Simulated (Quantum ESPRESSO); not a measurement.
**Angle-resolved view of the (100) face of hcp Be (16-atom slab)**

Aim: the bands that angle-resolved photoemission would see on the (100) face of hcp Be (16-atom slab), and the vacuum level.

Method: DFT, PBEsol, plane waves, ultrasoft GBRV pseudopotentials, scalar-relativistic, in Quantum ESPRESSO 7.5.

## (1) Set-up

It takes space group P6_3/mmc (No. 194, hexagonal). Conventional cell: a = 2.285 Å, b = 2.285 Å, c = 3.584 Å, α = 90.00°, β = 90.00°, γ = 120.00°. Nearest to Be lie 12 Be at 2.23 to 2.29 Å.

Coordinates:

```cif
data_structure
_symmetry_space_group_name_H-M 'P6_3/mmc'
_symmetry_Int_Tables_number 194
_cell_length_a 2.2853
_cell_length_b 2.2853
_cell_length_c 3.5842
_cell_angle_alpha 90.000
_cell_angle_beta 90.000
_cell_angle_gamma 120.000
_cell_volume 16.21
loop_
_atom_site_label
_atom_site_type_symbol
_atom_site_symmetry_multiplicity
_atom_site_Wyckoff_symbol
_atom_site_fract_x
_atom_site_fract_y
_atom_site_fract_z
_atom_site_occupancy
Be1 Be 2 c 0.66667 0.33333 0.75000 1
```

## (2) The crystal that the slab is cut from

The crystal itself, as given and without relaxation, is the reference for what the surface changes.

scf.in

```
&control
  calculation = 'scf'
  prefix = 'pes'
  outdir = './tmp'
  pseudo_dir = './pp'
  tprnfor = .true.
  tstress = .true.
/
&system
  ibrav = 0
  nat = 2
  ntyp = 1
  ecutwfc = 40.0
  ecutrho = 200.0
  occupations = 'smearing'
  nbnd = 8
  smearing = 'fd'
  degauss = 0.00367
/
&electrons
  conv_thr = 1.2e-08
  mixing_beta = 0.5
  electron_maxstep = 120
/
ATOMIC_SPECIES
Be 9.0122 be_pbesol_v1.4.uspp.F.UPF
CELL_PARAMETERS angstrom
 2.285300000 0.000000000 0.000000000
 -1.142650000 1.979127855 0.000000000
 0.000000000 0.000000000 3.584200000
ATOMIC_POSITIONS crystal
Be 0.666666667 0.333333333 0.750000000
Be 0.333333333 0.666666667 0.250000000
K_POINTS automatic
12 12 6 0 0 0
```

On the command line:

```sh
OMP_NUM_THREADS=1 mpirun -n 4 pw.x -nk 4 -in scf.in > scf.out
```

The log of the run:

```text
Program PWSCF v.7.5 starts

     This program is part of the open-source Quantum ESPRESSO suite
     for quantum simulation of materials; please cite
         "P. Giannozzi et al., J. Phys.:Condens. Matter 21 395502 (2009);
         "P. Giannozzi et al., J. Phys.:Condens. Matter 29 465901 (2017);
         "P. Giannozzi et al., J. Chem. Phys. 152 154105 (2020);
          URL
     in publications or presentations arising from this work. More details at

     Parallel version (MPI & OpenMP), running on       4 processor cores
     Number of MPI processes:                 4
     Threads/MPI process:                     1

     MPI processes distributed on     1 nodes
     23186 MiB available memory on the printing compute node when the environment starts

     Current dimensions of program PWSCF are:
     Max number of different atomic species (ntypx) = 10
     Max number of k-points (npk) =  40000
     Max angular momentum in pseudopotentials (lmaxx) =  4
     Message from routine setup:
     using ibrav=0 with symmetry is DISCOURAGED, use correct ibrav instead

     K-points division:     npool     =       4
     Subspace diagonalization in iterative solution of the eigenvalue problem:
     a serial algorithm will be used

     G-vector sticks info
     --------------------
     sticks:   dense  smooth     PW     G-vecs:    dense   smooth      PW
     Sum         253     199     73                 5203     3741     747

     Using Slab Decomposition

     bravais-lattice index     =            0
     lattice parameter (alat)  =       4.3186  a.u.
     unit-cell volume          =     109.3971 (a.u.)^3
     number of atoms/cell      =            2
     number of atomic types    =            1
     number of electrons       =         8.00
     number of Kohn-Sham states=            8
     kinetic-energy cutoff     =      40.0000  Ry
     charge density cutoff     =     200.0000  Ry
     scf convergence threshold =      1.2E-08
     mixing beta               =       0.5000
     number of iterations used =            8  plain     mixing
     Exchange-correlation= SLA  PW   PSX  PSC
                           (   1   4  10   8   0   0   0)

     celldm(1)=   4.318591  celldm(2)=   0.000000  celldm(3)=   0.000000
     celldm(4)=   0.000000  celldm(5)=   0.000000  celldm(6)=   0.000000

     crystal axes: (cart. coord. in units of alat)
               a(1) = (   1.000000   0.000000   0.000000 )
               a(2) = (  -0.500000   0.866025   0.000000 )
               a(3) = (   0.000000   0.000000   1.568372 )

     reciprocal axes: (cart. coord. in units 2 pi/alat)
               b(1) = (  1.000000  0.577350 -0.000000 )
               b(2) = (  0.000000  1.154701  0.000000 )
               b(3) = (  0.000000 -0.000000  0.637604 )

     PseudoPot. # 1 for Be read from file:
     ./pp/be_pbesol_v1.4.uspp.F.UPF
     Pseudo is Ultrasoft, Zval =  4.0
     Generated by new atomic code, or converted to UPF format
     Using radial grid of  769 points,  6 beta functions with:
                l(1) =   0
                l(2) =   0
                l(3) =   0
                l(4) =   1
                l(5) =   1
                l(6) =   2
     Q(r) pseudized with 10 coefficients,  rinner =    1.000   1.000   1.000
                                                       1.000   1.000

     atomic species   valence    mass     pseudopotential
     Be                4.00     9.01220     Be( 1.00)

     24 Sym. Ops., with inversion, found (12 have fractional translation)

   Cartesian axes

     site n.     atom                  positions (alat units)
         1        Be     tau(   1) = (   0.5000000   0.2886751   1.1762788  )
         2        Be     tau(   2) = (  -0.0000000   0.5773503   0.3920929  )

     number of k points=    76  Fermi-Dirac smearing, width (Ry)=  0.0037
                       cart. coord. in units 2pi/alat
        k(    1) = (   0.0000000   0.0000000   0.0000000), wk =   0.0023148
        k(    2) = (   0.0000000   0.0000000   0.1062673), wk =   0.0046296
        k(    3) = (   0.0000000   0.0000000   0.2125346), wk =   0.0046296
        k(    4) = (   0.0000000   0.0000000  -0.3188020), wk =   0.0023148
        k(    5) = (   0.0000000   0.0962250   0.0000000), wk =   0.0138889
        k(    6) = (   0.0000000   0.0962250   0.1062673), wk =   0.0277778
        k(    7) = (   0.0000000   0.0962250   0.2125346), wk =   0.0277778
        k(    8) = (   0.0000000   0.0962250  -0.3188020), wk =   0.0138889
        k(    9) = (   0.0000000   0.1924501   0.0000000), wk =   0.0138889
        k(   10) = (   0.0000000   0.1924501   0.1062673), wk =   0.0277778
        k(   11) = (   0.0000000   0.1924501   0.2125346), wk =   0.0277778
        k(   12) = (   0.0000000   0.1924501  -0.3188020), wk =   0.0138889
        k(   13) = (   0.0000000   0.2886751   0.0000000), wk =   0.0138889
        k(   14) = (   0.0000000   0.2886751   0.1062673), wk =   0.0277778
        k(   15) = (   0.0000000   0.2886751   0.2125346), wk =   0.0277778
        k(   16) = (   0.0000000   0.2886751  -0.3188020), wk =   0.0138889
[...]
k(   69) = (   0.2500000   0.5292377   0.0000000), wk =   0.0277778
        k(   70) = (   0.2500000   0.5292377   0.1062673), wk =   0.0555556
        k(   71) = (   0.2500000   0.5292377   0.2125346), wk =   0.0555556
        k(   72) = (   0.2500000   0.5292377  -0.3188020), wk =   0.0277778
        k(   73) = (   0.3333333   0.5773503   0.0000000), wk =   0.0046296
        k(   74) = (   0.3333333   0.5773503   0.1062673), wk =   0.0092593
        k(   75) = (   0.3333333   0.5773503   0.2125346), wk =   0.0092593
        k(   76) = (   0.3333333   0.5773503  -0.3188020), wk =   0.0046296

     Dense  grid:     5203 G-vectors     FFT dimensions: (  20,  20,  32)

     Smooth grid:     3741 G-vectors     FFT dimensions: (  18,  18,  30)

     Estimated max dynamical RAM per process >       8.21 MB

     Estimated total dynamical RAM >      29.05 MB

     Initial potential from superposition of free atoms

     starting charge       7.9997, renormalised to       8.0000
     Starting wfcs are   10 randomized atomic wfcs

     total cpu time spent up to now is        0.2 secs

     per-process dynamical memory:     9.9 Mb

     Self-consistent Calculation

     iteration #  1     ecut=    40.00 Ry     beta= 0.50
     Davidson diagonalization with overlap
     ethr =  1.00E-02,  avg # of iterations =  2.3

     Threshold (ethr) on eigenvalues was too large:
     Diagonalizing with lowered threshold

     Davidson diagonalization with overlap
     ethr =  2.89E-05,  avg # of iterations =  3.4

     total cpu time spent up to now is        0.5 secs

     total energy              =     -56.19820134 Ry
     estimated scf accuracy    <       0.00233468 Ry

     iteration #  2     ecut=    40.00 Ry     beta= 0.50
     Davidson diagonalization with overlap
     ethr =  2.92E-05,  avg # of iterations =  1.0

     total cpu time spent up to now is        0.6 secs

     total energy              =     -56.19810910 Ry
     estimated scf accuracy    <       0.00049568 Ry

     iteration #  3     ecut=    40.00 Ry     beta= 0.50
     Davidson diagonalization with overlap
     ethr =  6.20E-06,  avg # of iterations =  1.2

     total cpu time spent up to now is        0.7 secs

     total energy              =     -56.19812182 Ry
     estimated scf accuracy    <       0.00000057 Ry

     iteration #  4     ecut=    40.00 Ry     beta= 0.50
     Davidson diagonalization with overlap
     ethr =  7.17E-09,  avg # of iterations =  3.3

     total cpu time spent up to now is        0.9 secs

     End of self-consistent calculation

          k = 0.0000 0.0000 0.0000 (   463 PWs)   bands (ev):

   -90.5543 -90.5266  -2.7321   4.1345   9.5774  24.0978  24.0978  26.9205

          k = 0.0000 0.0000 0.1063 (   475 PWs)   bands (ev):

   -90.5525 -90.5291  -2.4932   2.9466  11.3193  24.3125  24.3126  26.8362

          k = 0.0000 0.0000 0.2125 (   488 PWs)   bands (ev):

   -90.5479 -90.5347  -1.7767   1.0437  14.8566  23.5616  24.9123  24.9124

          k = 0.0000 0.0000-0.3188 (   494 PWs)   bands (ev):

   -90.5415 -90.5415  -0.5871  -0.5871  19.0943  19.0943  25.7340  25.7340

          k = 0.0000 0.0962 0.0000 (   469 PWs)   bands (ev):

   -90.5528 -90.5268  -2.5356   4.3911   9.6364  22.5727  23.0301  26.9186

          k = 0.0000 0.0962 0.1063 (   473 PWs)   bands (ev):

   -90.5513 -90.5286  -2.2965   3.1734  11.4043  22.8013  23.2759  26.5228

          k = 0.0000 0.0962 0.2125 (   482 PWs)   bands (ev):

   -90.5467 -90.5337  -1.5789   1.2514  14.9451  23.0472  23.9844  24.0485

          k = 0.0000 0.0962-0.3188 (   486 PWs)   bands (ev):

   -90.5403 -90.5403  -0.3864  -0.3864  19.1368  19.1368  24.7176  24.7177

          k = 0.0000 0.1925 0.0000 (   467 PWs)   bands (ev):

   -90.5491 -90.5259  -1.9456   5.1590   9.7762  19.4335  21.2957  26.5876

          k = 0.0000 0.1925 0.1063 (   470 PWs)   bands (ev):

   -90.5476 -90.5275  -1.7059   3.8443  11.6210  19.6582  21.5679  25.3825

          k = 0.0000 0.1925 0.2125 (   470 PWs)   bands (ev):

   -90.5434 -90.5317  -0.9860   1.8682  15.1311  20.2119  22.3684  23.4330

          k = 0.0000 0.1925-0.3188 (   484 PWs)   bands (ev):

   -90.5379 -90.5379   0.2127   0.2127  18.9637  18.9637  22.3408  22.3409

          k = 0.0000 0.2887 0.0000 (   468 PWs)   bands (ev):

   -90.5442 -90.5246  -0.9621   6.4311   9.7798  16.3656  19.7528  24.0983

          k = 0.0000 0.2887 0.1063 (   465 PWs)   bands (ev):

   -90.5427 -90.5259  -0.7227   4.9165  11.7063  16.6476  20.0374  22.1147

          k = 0.0000 0.2887 0.2125 (   469 PWs)   bands (ev):

   -90.5392 -90.5295  -0.0033   2.8676  14.7301  17.4247  20.3717  20.8795

          k = 0.0000 0.2887-0.3188 (   460 PWs)   bands (ev):

   -90.5340 -90.5340   1.1974   1.1974  17.0102  17.0102  21.4246  21.4246

          k = 0.0000 0.3849 0.0000 (   466 PWs)   bands (ev):

[...]
k = 0.0000 0.3849 0.1063 (   467 PWs)   bands (ev):

[...]
k = 0.0000 0.3849 0.2125 (   467 PWs)   bands (ev):

[...]
k = 0.0000 0.3849-0.3188 (   462 PWs)   bands (ev):

[...]
k = 0.0000 0.4811 0.0000 (   464 PWs)   bands (ev):

[...]
k = 0.0000 0.4811-0.3188 (   466 PWs)   bands (ev):

[...]
k = 0.0000-0.5774 0.0000 (   460 PWs)   bands (ev):

[...]
k = 0.0000-0.5774 0.1063 (   460 PWs)   bands (ev):

[...]
k = 0.0000-0.5774 0.2125 (   464 PWs)   bands (ev):

[...]
k = 0.0000-0.5774-0.3188 (   468 PWs)   bands (ev):

[...]
k = 0.0833 0.1443-0.3188 (   484 PWs)   bands (ev):

[...]
k = 0.0833 0.2406-0.3188 (   472 PWs)   bands (ev):

[...]
k = 0.0833 0.3368-0.3188 (   466 PWs)   bands (ev):

[...]
k = 0.0833 0.4330-0.3188 (   462 PWs)   bands (ev):

[...]
k = 0.0833 0.5292-0.3188 (   464 PWs)   bands (ev):

[...]
k = 0.1667 0.2887-0.3188 (   464 PWs)   bands (ev):

[...]
k = 0.1667 0.3849-0.3188 (   466 PWs)   bands (ev):

[...]
k = 0.1667 0.4811-0.3188 (   466 PWs)   bands (ev):

[...]
k = 0.1667 0.5774-0.3188 (   468 PWs)   bands (ev):

[...]
k = 0.2500 0.4330 0.1063 (   471 PWs)   bands (ev):

[...]
k = 0.2500 0.4330 0.2125 (   468 PWs)   bands (ev):

[...]
k = 0.2500 0.4330-0.3188 (   470 PWs)   bands (ev):

[...]
k = 0.2500 0.5292 0.0000 (   470 PWs)   bands (ev):

   -90.5293 -90.5246   4.4995   7.2924   9.5822  13.0876  15.1871  16.4131

          k = 0.2500 0.5292 0.1063 (   466 PWs)   bands (ev):

   -90.5288 -90.5248   4.7181   7.2590   9.3683  12.7711  14.3122  16.6536

          k = 0.2500 0.5292 0.2125 (   463 PWs)   bands (ev):

   -90.5278 -90.5256   5.3287   6.9391   9.2667  11.2633  14.4779  16.0247

          k = 0.2500 0.5292-0.3188 (   466 PWs)   bands (ev):

   -90.5268 -90.5268   6.1745   6.1745   9.9162   9.9162  15.1739  15.1739

          k = 0.3333 0.5774 0.0000 (   462 PWs)   bands (ev):

   -90.5263 -90.5263   6.0081   7.4394   7.4394  15.0546  15.0546  15.1594

          k = 0.3333 0.5774 0.1063 (   462 PWs)   bands (ev):

   -90.5263 -90.5263   6.3222   7.4138   7.4138  13.4542  14.9146  14.9146

          k = 0.3333 0.5774 0.2125 (   465 PWs)   bands (ev):

   -90.5263 -90.5263   7.2613   7.3626   7.3626  10.9335  14.6725  14.6725

          k = 0.3333 0.5774-0.3188 (   456 PWs)   bands (ev):

   -90.5260 -90.5260   7.3370   7.3370   8.8120   8.8120  14.5662  14.5662

     the Fermi energy is     8.8855 ev

!    total energy              =     -56.19812228 Ry
     estimated scf accuracy    <          3.9E-09 Ry
     smearing contrib. (-TS)   =      -0.00010575 Ry
     internal energy E=F+TS    =     -56.19801653 Ry

     The total energy is F=E-TS. E is the sum of the following terms:
     one-electron contribution =     -31.15377683 Ry
     hartree contribution      =       9.22322602 Ry
     xc contribution           =      -9.92612533 Ry
     ewald contribution        =     -24.34134039 Ry

     convergence has been achieved in   4 iterations

     Forces acting on atoms (cartesian axes, Ry/au):

     atom    1 type  1   force =     0.00000000    0.00000000    0.00000000
     atom    2 type  1   force =     0.00000000   -0.00000000    0.00000000

     Total force =     0.000000     Total SCF correction =     0.000000

     Computing stress (Cartesian axis) and pressure

          total   stress  (Ry/bohr**3)                   (kbar)     P=      -41.53
  -0.00030782  -0.00000000  -0.00000000          -45.28       -0.00       -0.00
   0.00000000  -0.00030782  -0.00000000            0.00      -45.28       -0.00
  -0.00000000  -0.00000000  -0.00023136           -0.00       -0.00      -34.03

     XML data file, charge density, pseudopotentials, collected wavefunctions

     Called by init_run:

     Called by electrons:

     Called by c_bands:

     Called by *egterg:

     Called by h_psi:
                                        0.00s GPU  (     342 calls)

     General routines

     Parallel routines

=------------------------------------------------------------------------------=
   JOB DONE.
=------------------------------------------------------------------------------=
```

Elapsed: 1.7 s, on 4 MPI ranks of Arm Neoverse V1, shared host; 5.6 s of CPU time.

This step gave:

| Property | Result |
| --- | --- |
| free energy | -764.6144 eV |
| Fermi energy | 8.886 eV |
| pressure | -4.153 GPa |

At this lattice the functional leaves a pressure of -4.2 GPa, which narrows the bands against the functional's own equilibrium.

The run ends at a pressure of -4.15 GPa.

[end of part 1 of 6]

[Logs are printed without paths, hosts, clocks, repeated set-up lines and the standing remarks that a program may print on its own settings, such as how far it seeks lower states.]

[Hosts, paths, dates, database ids (printed as entryN), source tags and the programs' standing remarks are cut or masked in the printed files.]

[Maps of the electrostatic potential energy from the unnamed code leave out the sawtooth potential of an applied field or a dipole correction, so their vacuum need not be flat; work functions include it.]
